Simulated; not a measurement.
**Monolayer T-SnSe2: surface electronic structure**

How far below the vacuum do the levels of monolayer T-SnSe2 lie, and where along the normal do they sit? Spin–orbit coupling is left out of the bands unless a step names it.

Main program and level: unnamed code; DFT, PBEsol, plane-wave PAW, scalar-relativistic; PAW set soft_1.

This is a report of a sequence of runs, with most program output left out.

### Step 1. The structure

The structure is trigonal, space group P-3m1 (No. 164). The conventional cell has a = 3.811 Å, b = 3.811 Å, c = 6.136 Å, α = 90.00°, β = 90.00°, γ = 120.00°. Nearest to Sn lie 6 Se at 2.68 Å. Nearest to Se lie 3 Sn at 2.68 Å. Farther neighbours and most contacts between anions are not listed.

As a file:

```cif
data_structure
_symmetry_space_group_name_H-M 'P-3m1'
_symmetry_Int_Tables_number 164
_cell_length_a 3.8110
_cell_length_b 3.8110
_cell_length_c 6.1360
_cell_angle_alpha 90.000
_cell_angle_beta 90.000
_cell_angle_gamma 120.000
_cell_volume 77.18
loop_
_atom_site_label
_atom_site_type_symbol
_atom_site_symmetry_multiplicity
_atom_site_Wyckoff_symbol
_atom_site_fract_x
_atom_site_fract_y
_atom_site_fract_z
_atom_site_occupancy
Sn1 Sn 1 a 0.00000 0.00000 0.00000 1
Se1 Se 2 d 0.66667 0.33333 0.75100 1
```

### Step 2. The crystal that the slab is cut from

The crystal itself, as given and without relaxation, is the reference for what the surface changes.

Input file input.yaml:

```yaml
crystal:
  lattice:
    - [3.811, 0.0, 0.0]
    - [-1.9055, 3.3004228138, 0.0]
    - [0.0, 0.0, 6.136]
  atoms:
    - { symbol: Sn, position: [0.0, 0.0, 0.0] }
    - { symbol: Se, position: [0.6666666667, 0.3333333333, 0.751] }
    - { symbol: Se, position: [0.3333333333, 0.6666666667, 0.249] }
kpoints:
  mp_grid: { grid: [12, 12, 6] }
scf:
  occupations: { method: fermi_dirac, width: 0.02 }
  n_extra_bands: 12
hamiltonian:
  xc: pbesol
  pseudopotentials: { kind: paw, paw: { folder: soft_1 }, xc_functional: pbe }
output:
  forces: true
  stress: true
  dos:
    projected: true
    de: 0.05
    e_range: [-30, 12]
    nscf_kmesh: { grid: [12, 12, 8] }
```

Launch:

```sh
$ dft run input.yaml --threads 4 --pin off --max-ram 11264MiB --backend cpu --events-out ev --progress --plain --runs-dir out
```

Elapsed: 9 s, on 4 threads of Arm Neoverse V1, shared host; peak memory 0.51 GiB; 33 s of CPU time.

Numbers from this step:

```yaml
free_energy: -16799.2727 eV
fermi_energy: 8.119 eV
symmetry_operations: 12
pressure: 2.491 GPa
gap_on_the_k_mesh: 0.6475 eV
zero_of_energy: valence-band maximum
share_of_occupied_states_in_no_projected_shell: 0.0047 of the occupied states in the window
```

Maxima picked by a test of local sharpness, so broad peaks and shoulders can be missing; peaks within 0.45 eV of a curve's cut are left out. Valence peaks, by row:

```tsv
photon energy (eV)	binding energy (eV)	height (% of the maximum within 13 eV)	main shell	its share (%)
21.2	7.124	10.39	Se 4p	99.1
21.2	2.674	53.13	Se 4p	90.83
21.2	0.5737	100	Se 4p	99.13
100	21.17	715.4	Sn 4d	99.84
100	12.07	100	Se 4s	88.06
100	7.124	31.33	Sn 5s	50.31
100	2.724	30.75	Se 4p	66.44
100	0.5737	49.3	Se 4p	85.3
900	21.17	553.1	Sn 4d	99.83
900	12.07	66.22	Se 4s	82.39
900	7.124	28.44	Sn 5s	39.04
900	2.674	57.82	Se 4p	79.02
900	0.5737	100	Se 4p	93.85
1487	21.17	467.3	Sn 4d	99.77
1487	12.07	76.38	Se 4s	85.09
1487	7.124	31.46	Sn 5s	43.07
1487	2.674	59.61	Se 4p	76.59
1487	0.5737	100	Se 4p	93.78
5950	21.17	123.9	Sn 4d	98.99
5950	12.07	100	Se 4s	92.32
5950	7.124	37.19	Sn 5s	61.81
5950	2.724	39.13	Se 4p	61.33
5950	0.5737	54.6	Se 4p	90.52
```

The spectra weight each projected shell by its atomic cross section (Dirac–Hartree–Slater) and angular factor, for linear light with the analyser at 0° from the polarisation. Broadening, on top of any smearing of the DOS itself: a Gaussian of 0.45 eV and a Lorentzian of 0.1 eV plus 0.08 times the binding energy (full widths), Fermi edge at 300 K. Curves are cut 10 eV under the photon energy, above any shell that the free atom's threshold puts out of reach, or at the lower edge of the window: 10.8 eV at 21.2 eV, 22.8 eV at 100 eV, 22.8 eV at 900 eV, 22.8 eV at 1486.7 eV and 22.8 eV at 5950 eV. Dipole terms alone, which is rough above 3 keV; no background, satellites or final-state effects.

How the area divides among the shells (%):

```tsv
shell	21.2 eV	100 eV	900 eV	1486.7 eV	5950 eV
Sn 5s	0.0	1.8	1.5	2.0	7.5
Sn 5p	5.5	0.4	1.4	1.8	4.0
Sn 4d	0.0	82.7	76.7	71.8	40.9
Se 4s	0.0	10.5	7.8	10.3	31.7
Se 4p	94.5	4.7	12.6	14.0	16.0
```

Cross sections used, in Mb an electron:

```tsv
shell	21.2 eV	100 eV	900 eV	1486.7 eV	5950 eV
Sn 5s	0.0091	0.032	0.0015	6.1e-4	4.4e-5
Sn 5p	0.64	0.012	9.0e-4	3.7e-4	1.7e-5
Sn 4d	-	0.20	0.013	0.0037	5.0e-5
Se 4s	-	0.065	0.0026	0.0011	6.6e-5
Se 4p	2.0	0.027	0.0020	6.9e-4	1.9e-5
```

### Step 3. Relaxation

System of this step: SnSe2. The cell holds 3 atoms: 2 Se and 1 Sn. Cell: a = 3.811 Å, b = 3.811 Å, c = 18.056 Å, α = 90.0°, β = 90.0°, γ = 120.0°. It derives from SnSe2. How the cell was made: sheets cut from a layered crystal; 1 sheet; biaxial strain (%): 0. Regions: L1, 1 atom (1 Se); L2, 1 atom (1 Sn); L3, 1 atom (1 Se). Vacuum lies along c.

Levels and vacuum steps follow bond lengths, so the atoms are relaxed first. A dispersion term is on.

Input file input.yaml:

```yaml
crystal:
  lattice:
    - [3.811, 0.0, 0.0]
    - [-1.9055, 3.300422814, 0.0]
    - [0.0, 0.0, 18.055728]
  atoms:
    - { symbol: Se, position: [0.333333333, 0.666666667, 0.584619352] }
    - { symbol: Sn, position: [0.0, 0.0, 0.5] }
    - { symbol: Se, position: [0.666666667, 0.333333333, 0.415380648] }
kpoints:
  mp_grid: { grid: [6, 6, 1] }
scf:
  occupations: { method: fermi_dirac, width: 0.02 }
  n_extra_bands: 8
hamiltonian:
  xc: pbesol
  pseudopotentials: { kind: paw, paw: { folder: soft_1 }, xc_functional: pbe }
  dispersion: d3bj
output:
  forces: true
  write_potential: true
  volumetric_format: []
relax:
  f_tol: 0.03
  max_steps: 45
```

The job ended after 3.9 s (4 threads; peak memory 0.51 GiB; 13 s of CPU time).

Relaxation path:

```tsv
step	energy less that of the first step (eV)	largest force component (eV/Å)
1	0.0000	0.5144
2	0.1131	1.0984
3	-0.0252	0.0748
4	-0.0258	0.0018
```

Relaxation step 2 was tried and not accepted.

Forces are held to the 12 operations that the run works with; a distortion that breaks them can't arise in this run.

The atoms that moved most (Å):

```tsv
atom	dx	dy	dz	length
Se3	0.000	0.000	-0.051	0.051
Se1	0.000	0.000	0.051	0.051
```

Final coordinates:

```cif
data_structure
_symmetry_space_group_name_H-M 'P 1'
_symmetry_Int_Tables_number 1
_cell_length_a 3.8110
_cell_length_b 3.8110
_cell_length_c 18.0557
_cell_angle_alpha 90.000
_cell_angle_beta 90.000
_cell_angle_gamma 120.000
_cell_volume 227.10
loop_
_atom_site_label
_atom_site_type_symbol
_atom_site_fract_x
_atom_site_fract_y
_atom_site_fract_z
_atom_site_occupancy
Se1 Se 0.33333 0.66667 0.58743 1
Sn2 Sn 0.00000 0.00000 0.50000 1
Se3 Se 0.66667 0.33333 0.41257 1
```

This step gave:

```yaml
free_energy: -16799.8562 eV
fermi_energy: -0.9703 eV
gap_on_the_k_mesh: 0.7757 eV
ionisation_potential_upper_face: 6.020 eV
upper_vacuum_level_less_the_lowest_empty_level_kohn_sham_affinity: 5.244 eV
ionisation_potential_lower_face: 6.020 eV
```

The relaxation ends 8.6 meV an atom lower, with a largest force component of 0.0018 eV/Å.

### Step 4. Layer-resolved bands, DOS and potential

The main run: bands along the zone's path, the projected DOS and the planar potential.

Input file input.yaml:

```yaml
crystal:
  lattice:
    - [3.8110000001, 0.0, 0.0]
    - [-1.9055000001, 3.3004228139, 0.0]
    - [0.0, 0.0, 18.055728]
  atoms:
    - { symbol: Se, position: [0.3333333333, 0.6666666667, 0.5874314446] }
    - { symbol: Sn, position: [0.0, 0.0, 0.5] }
    - { symbol: Se, position: [0.6666666667, 0.3333333333, 0.4125685554] }
kpoints:
  mp_grid: { grid: [12, 12, 1] }
scf:
  occupations: { method: fermi_dirac, width: 0.02 }
  n_extra_bands: 8
hamiltonian:
  xc: pbesol
  pseudopotentials: { kind: paw, paw: { folder: soft_1 }, xc_functional: pbe }
output:
  forces: true
  write_potential: true
  volumetric_format: []
  dos:
    projected: true
    de: 0.05
    e_range: [-30, 12]
    method: { smearing: { sigma: 0.12, scheme: gaussian } }
  eigenstates:
    kpoints:
      - [0.33333333, 0.33333333, 0.0]
      - [0.31666667, 0.31666667, 0.0]
      - [0.3, 0.3, 0.0]
      - [0.28333333, 0.28333333, 0.0]
      - [0.26666667, 0.26666667, 0.0]
      - [0.25, 0.25, 0.0]
      # [... 40 more points ...]
      - [0.36666667, 0.26666667, 0.0]
      - [0.35, 0.3, 0.0]
    e_range: [-8.0, 6.0]
    unfold:
      supercell_matrix: [[1, 0, 0], [0, 1, 0], [0, 0, 1]]
      layers:
        axis: 3
        edges: [0.191032, 0.434426, 0.46677, 0.53323, 0.565574, 0.808968]
```

The job ended after 6.3 s (4 threads; peak memory 0.59 GiB).

Numbers from this step:

```
free energy                                                         : -16799.2494 eV
Fermi energy                                                        : -0.9704 eV
gap on the k-mesh                                                   : 0.7781 eV
ionisation potential, upper face                                    : 6.029 eV
upper vacuum level less the lowest empty level (Kohn–Sham affinity) : 5.251 eV
ionisation potential, lower face                                    : 6.029 eV
```

A(k,E), total over k along the path and E. Zero: valence-band maximum.

Ten even steps from '0' (0.04 eV⁻¹) to '9' (3.04 eV⁻¹), each cell a mean:
```
654334543433323574233444346666
011233466457776421111111231000
000000012431112333333333200000
000000000123233210000000000000
000000011111221110000000000000
112233333331113332100000000111
222110000013331001321000013322
000000000000100000023322331000
000000000011211111001122100000
001111123568985444443333211000
554334577569899644444555676555
333444544695447885311111112333
000134214510001335653222110000
001321255100000132245666653100
233234630000000003200111134432
865444100000000000231000001468
333310000000000000013321223333
000000000000000000000122211000
000000001111111110000000000000
000001233222222233210000000000
000123100000000000133100000000
333210000000000000001233333333
```
Columns: k along the path (Å⁻¹) from 0 to 2.60; rows upwards: E (eV) from -7.30 to 5.37.

A(k,E), top over k along the path and E. Zero: valence-band maximum.

Ten even steps from '_' (0.01 eV⁻¹) to '@' (1.00 eV⁻¹), each cell a mean:
```
====--::::--==--::::::..::..::--==--::::------------++++====
____..::::::--====--------------..................::..______
________________..--::..____..::::::::::::::::::::__________
____________________::::..::::..____________________________
________________....__......________________________________
....::::------::::::::..__..::::::::__________________......
::::::....__________..::::::..____..::::__________..----::::
______________________________________..::::::::::::..______
____________________....::..........____....::::..__________
____..........::--++##%%@@%%++==============----::....______
**++==----==++####++**%%##%%%%**----======++++++**##**++++**
----========++====**%%======**##%%==::..............::------
______..::--::..--==..______..--::==++==--::::......________
____..--::....====..____________::..::--==++++++++==--..____
::----::::--==::__________________::..__________..::------::
##++==------..______________________::::..__________..--++##
::::::::..____________________________..::::......::::--::::
____________________________________________..::::....______
__________________..............____________________________
____________..::::::..........::::::..______________________
________......________________________....__________________
........__________________________________..................
```
Columns: k along the path (Å⁻¹) from 0 to 2.60; rows upwards: E (eV) from -7.30 to 5.37.

A(k,E), middle over k along the path and E. Zero: valence-band maximum.

Ten even steps from '_' (0.01 eV⁻¹) to '@' (0.86 eV⁻¹), each cell a mean:
```
##**==----====----====::::::--++##==::::----------==########
__..::----====****==**@@@@@@##++..............__..::....____
______________..::==--......::----::::............__________
____________________..::..::::....__________________________
________________..____......________________________________
........::::::::::::::..__..::::::::____________________....
........______________::::::______..::::__________..::::....
______________________________________..::::::..::::________
__________________________________________........__________
________________....::::----....____________________________
::::..........::::::::==--==----......::::::::::::::::::::::
..................--==::..::----==::..________________......
________......__::--__________::..::----::::......__________
______........==--______________::....::--==++++++==::..____
....::::--====::__________________::..__________..::--::::..
**++====--::..______________________::::____________..--++**
::::::::..____________________________..::::........::::::::
____________________________________________........________
________________....::::::::::....__________________________
__________..--==------::::::------==--..____________________
______::----::______________________..----::..______________
======--..______________________________..--================
```
Columns: k along the path (Å⁻¹) from 0 to 2.60; rows upwards: E (eV) from -7.30 to 5.37.

Peaks of A(k,E) at the labelled points: for each region the eleven nearest the zero at most, each over 6 % of that point's highest, and the highest may be left out; weight and spread sum the levels within three half widths or 0.3 eV, so near peaks share levels. Peaks of the spectral function, the first 40 of 57 rows:

```tsv
point	weight on	E (eV)	A (1/eV)	weight near the peak	rms spread of levels (eV)
K	total	-7.22	1.61	1	0
K	total	-3.74	3.547	3	0.182
K	total	-0.86	3.217	2	0
K	total	1.88	1.623	1	0
K	total	5.3	3.193	2	0
K	top	-7.22	0.207	0.127	0
K	top	-3.74	0.907	0.818	0.188
K	top	-3.4	0.699	0.818	0.188
K	top	-0.86	1.075	0.669	0
K	top	1.88	0.563	0.348	0
K	top	5.3	0.816	0.511	0
K	middle	-7.22	0.637	0.398	0
K	middle	-3.74	0.869	0.592	0.119
K	middle	-0.86	0.401	0.248	0
K	middle	1.88	0.316	0.194	0
K	middle	5.3	1.035	0.649	0
Γ	total	-5.66	1.604	1	0
Γ	total	-1.14	1.991	1	0
Γ	total	-0.46	3.973	4	0.204
Γ	total	-0.1	3.911	4	0.204
Γ	total	1.64	1.723	1	0
Γ	total	3.02	1.717	1	0
Γ	total	4.62	3.326	2	0
Γ	top	-5.66	0.418	0.26	0
Γ	top	-1.14	0.62	0.312	0
Γ	top	-0.46	1.229	1.288	0.204
Γ	top	-0.1	1.3	1.288	0.204
Γ	top	1.64	0.399	0.227	0
Γ	top	3.02	0.377	0.218	0
Γ	top	4.62	0.567	0.33	0
Γ	middle	-5.66	0.535	0.335	0
Γ	middle	-1.12	0.236	0.117	0
Γ	middle	-0.48	0.499	0.442	0.2
Γ	middle	-0.1	0.384	0.442	0.2
Γ	middle	1.64	0.335	0.198	0
Γ	middle	3.02	0.313	0.178	0
Γ	middle	4.62	1.306	0.816	0
M	total	-7.1	1.609	1	0
M	total	-4.5	1.64	1	0
M	total	-2.32	3.154	2	0.036
```

The DOS has structure finer than the step of the table below, so its rows give means over 1 eV, whole bins alone (the curve runs from -23.0 to 7.03 eV). Peaks (eV: height): total -21.1: 38.0, -11.7: 5.16, -0.8: 5.36, 5.4: 5.62; Se 4p -2.5: 2.51, -1.1: 3.67, -0.8: 5.10, -0.5: 4.63; Se 4s -11.7: 4.61; Sn 5p -4.1: 0.651, -2.6: 0.839, 4.4: 1.69, 5.4: 2.36; Sn 5s -7.1: 1.32, -6.2: 0.459, 1.9: 0.796, 2.3: 0.542.

Table of DOS by E, zero at the valence-band maximum; means over each step; values in states/eV/cell:

```tsv
E (eV)	total	Se 4p	Se 4s	Sn 5p	Sn 5s	Sn 4d
-22	5.7e-5	0	0	0	0	5.6e-5
-21	10.00	0.0222	0.0156	0.00230	2.4e-4	9.96
-20	0	0	0	0	0	0
-19	0	0	0	0	0	0
-18	0	0	0	0	0	0
-17	0	0	0	0	0	0
-16	0	0	0	0	0	0
-15	0	0	0	0	0	0
-14	0.103	0.00421	0.0678	0.00380	0.0275	0
-13	0.857	0.0351	0.568	0.114	0.139	5.4e-4
-12	2.84	0.0255	2.35	0.382	0.0599	0.0146
-11	0.199	9.5e-4	0.180	0.0130	0.00335	0.00177
-10	0	0	0	0	0	0
-9	0	0	0	0	0	0
-8	1.0e-4	3.5e-5	0	0	6.5e-5	0
-7	1.13	0.396	0.0926	0.00100	0.638	9.1e-4
-6	0.855	0.297	0.195	3.9e-4	0.358	4.5e-4
-5	0.0691	0.0384	0.00516	0.0215	0.00331	0
-4	1.46	0.896	0.0569	0.483	0.00225	0.00150
-3	1.73	1.17	0.0592	0.470	0.0188	0.00189
-2	1.97	1.45	0.0499	0.429	0.0155	0.00189
-1	3.31	3.08	0.0230	0.142	0.0167	0.0101
0	1.48	1.42	0.00386	0.0238	0.00173	0.00558
1	0.539	0.312	0.00403	0.0148	0.182	3.6e-4
2	1.45	0.875	0.0113	0.0397	0.480	5.2e-4
3	0.0722	0.0136	0.0109	0.0382	0.00485	0
4	1.13	0.241	0.110	0.667	0.00665	8.7e-5
5	2.95	0.794	0.104	1.49	0.00365	1.7e-4
6	3.55	0.606	0.0429	0.989	0.00440	1.1e-4
```

Simulated valence spectra by photon energy, shown to 13 eV, since a deeper line would dwarf them at some energies; the 100 % can be that line's tail at the edge; this run's widths, added to any smearing of the DOS itself: Gaussian 0.6 eV, Lorentzian 0.1 eV. The intensity by binding energy, zero at the valence-band maximum; values in % of the maximum within 13 eV:

```tsv
binding energy (eV)	21.2 eV	150 eV	1486.7 eV	5414.7 eV	5950 eV
-1.0	1.05	0.584	0.910	0.404	0.376
-0.5	4.60	2.46	3.76	1.60	1.48
0.0	35.2	18.7	28.3	11.9	11.0
0.5	92.9	49.5	74.9	31.8	29.4
1.0	84.8	45.6	69.1	30.1	27.8
1.5	39.8	21.9	33.8	15.7	14.6
2.0	41.8	23.7	37.0	18.3	17.2
2.5	52.0	30.2	47.1	24.1	22.6
3.0	35.3	20.9	32.8	17.2	16.3
3.5	27.8	16.7	26.4	14.1	13.3
4.0	28.5	16.9	27.1	14.6	13.8
4.5	14.7	8.90	14.3	7.85	7.44
5.0	2.49	2.23	3.17	2.12	2.06
5.5	4.76	9.67	11.4	9.96	9.92
6.0	8.30	18.6	21.7	19.7	19.7
6.5	9.25	19.5	23.6	21.7	21.7
7.0	12.0	22.7	28.2	25.9	26.0
7.5	3.58	6.55	8.29	7.56	7.57
8.0	0.415	0.784	1.05	0.872	0.867
8.5	0.197	0.440	0.613	0.475	0.469
9.0	0.137	0.412	0.569	0.439	0.434
9.5	0.106	0.486	0.639	0.511	0.506
10.0	0.0862	0.705	0.860	0.730	0.725
10.5	0.0723	1.41	1.57	1.43	1.43
11.0	-	9.97	10.1	9.95	9.94
11.5	-	75.4	75.1	75.1	75.1
12.0	-	88.5	89.0	89.0	88.9
12.5	-	43.4	44.2	44.3	44.3
```

[end of part 1 of 2]

[Logs are printed without paths, hosts, clocks, repeated set-up lines and the standing remarks that a program may print on its own settings, such as how far it seeks lower states.]

[Hosts, paths, dates, database ids (printed as entryN), source tags and the programs' standing remarks are cut or masked in the printed files.]

[Maps of the electrostatic potential energy from the program leave out the sawtooth potential of an applied field or a dipole correction, so their vacuum need not be flat; work functions include it.]
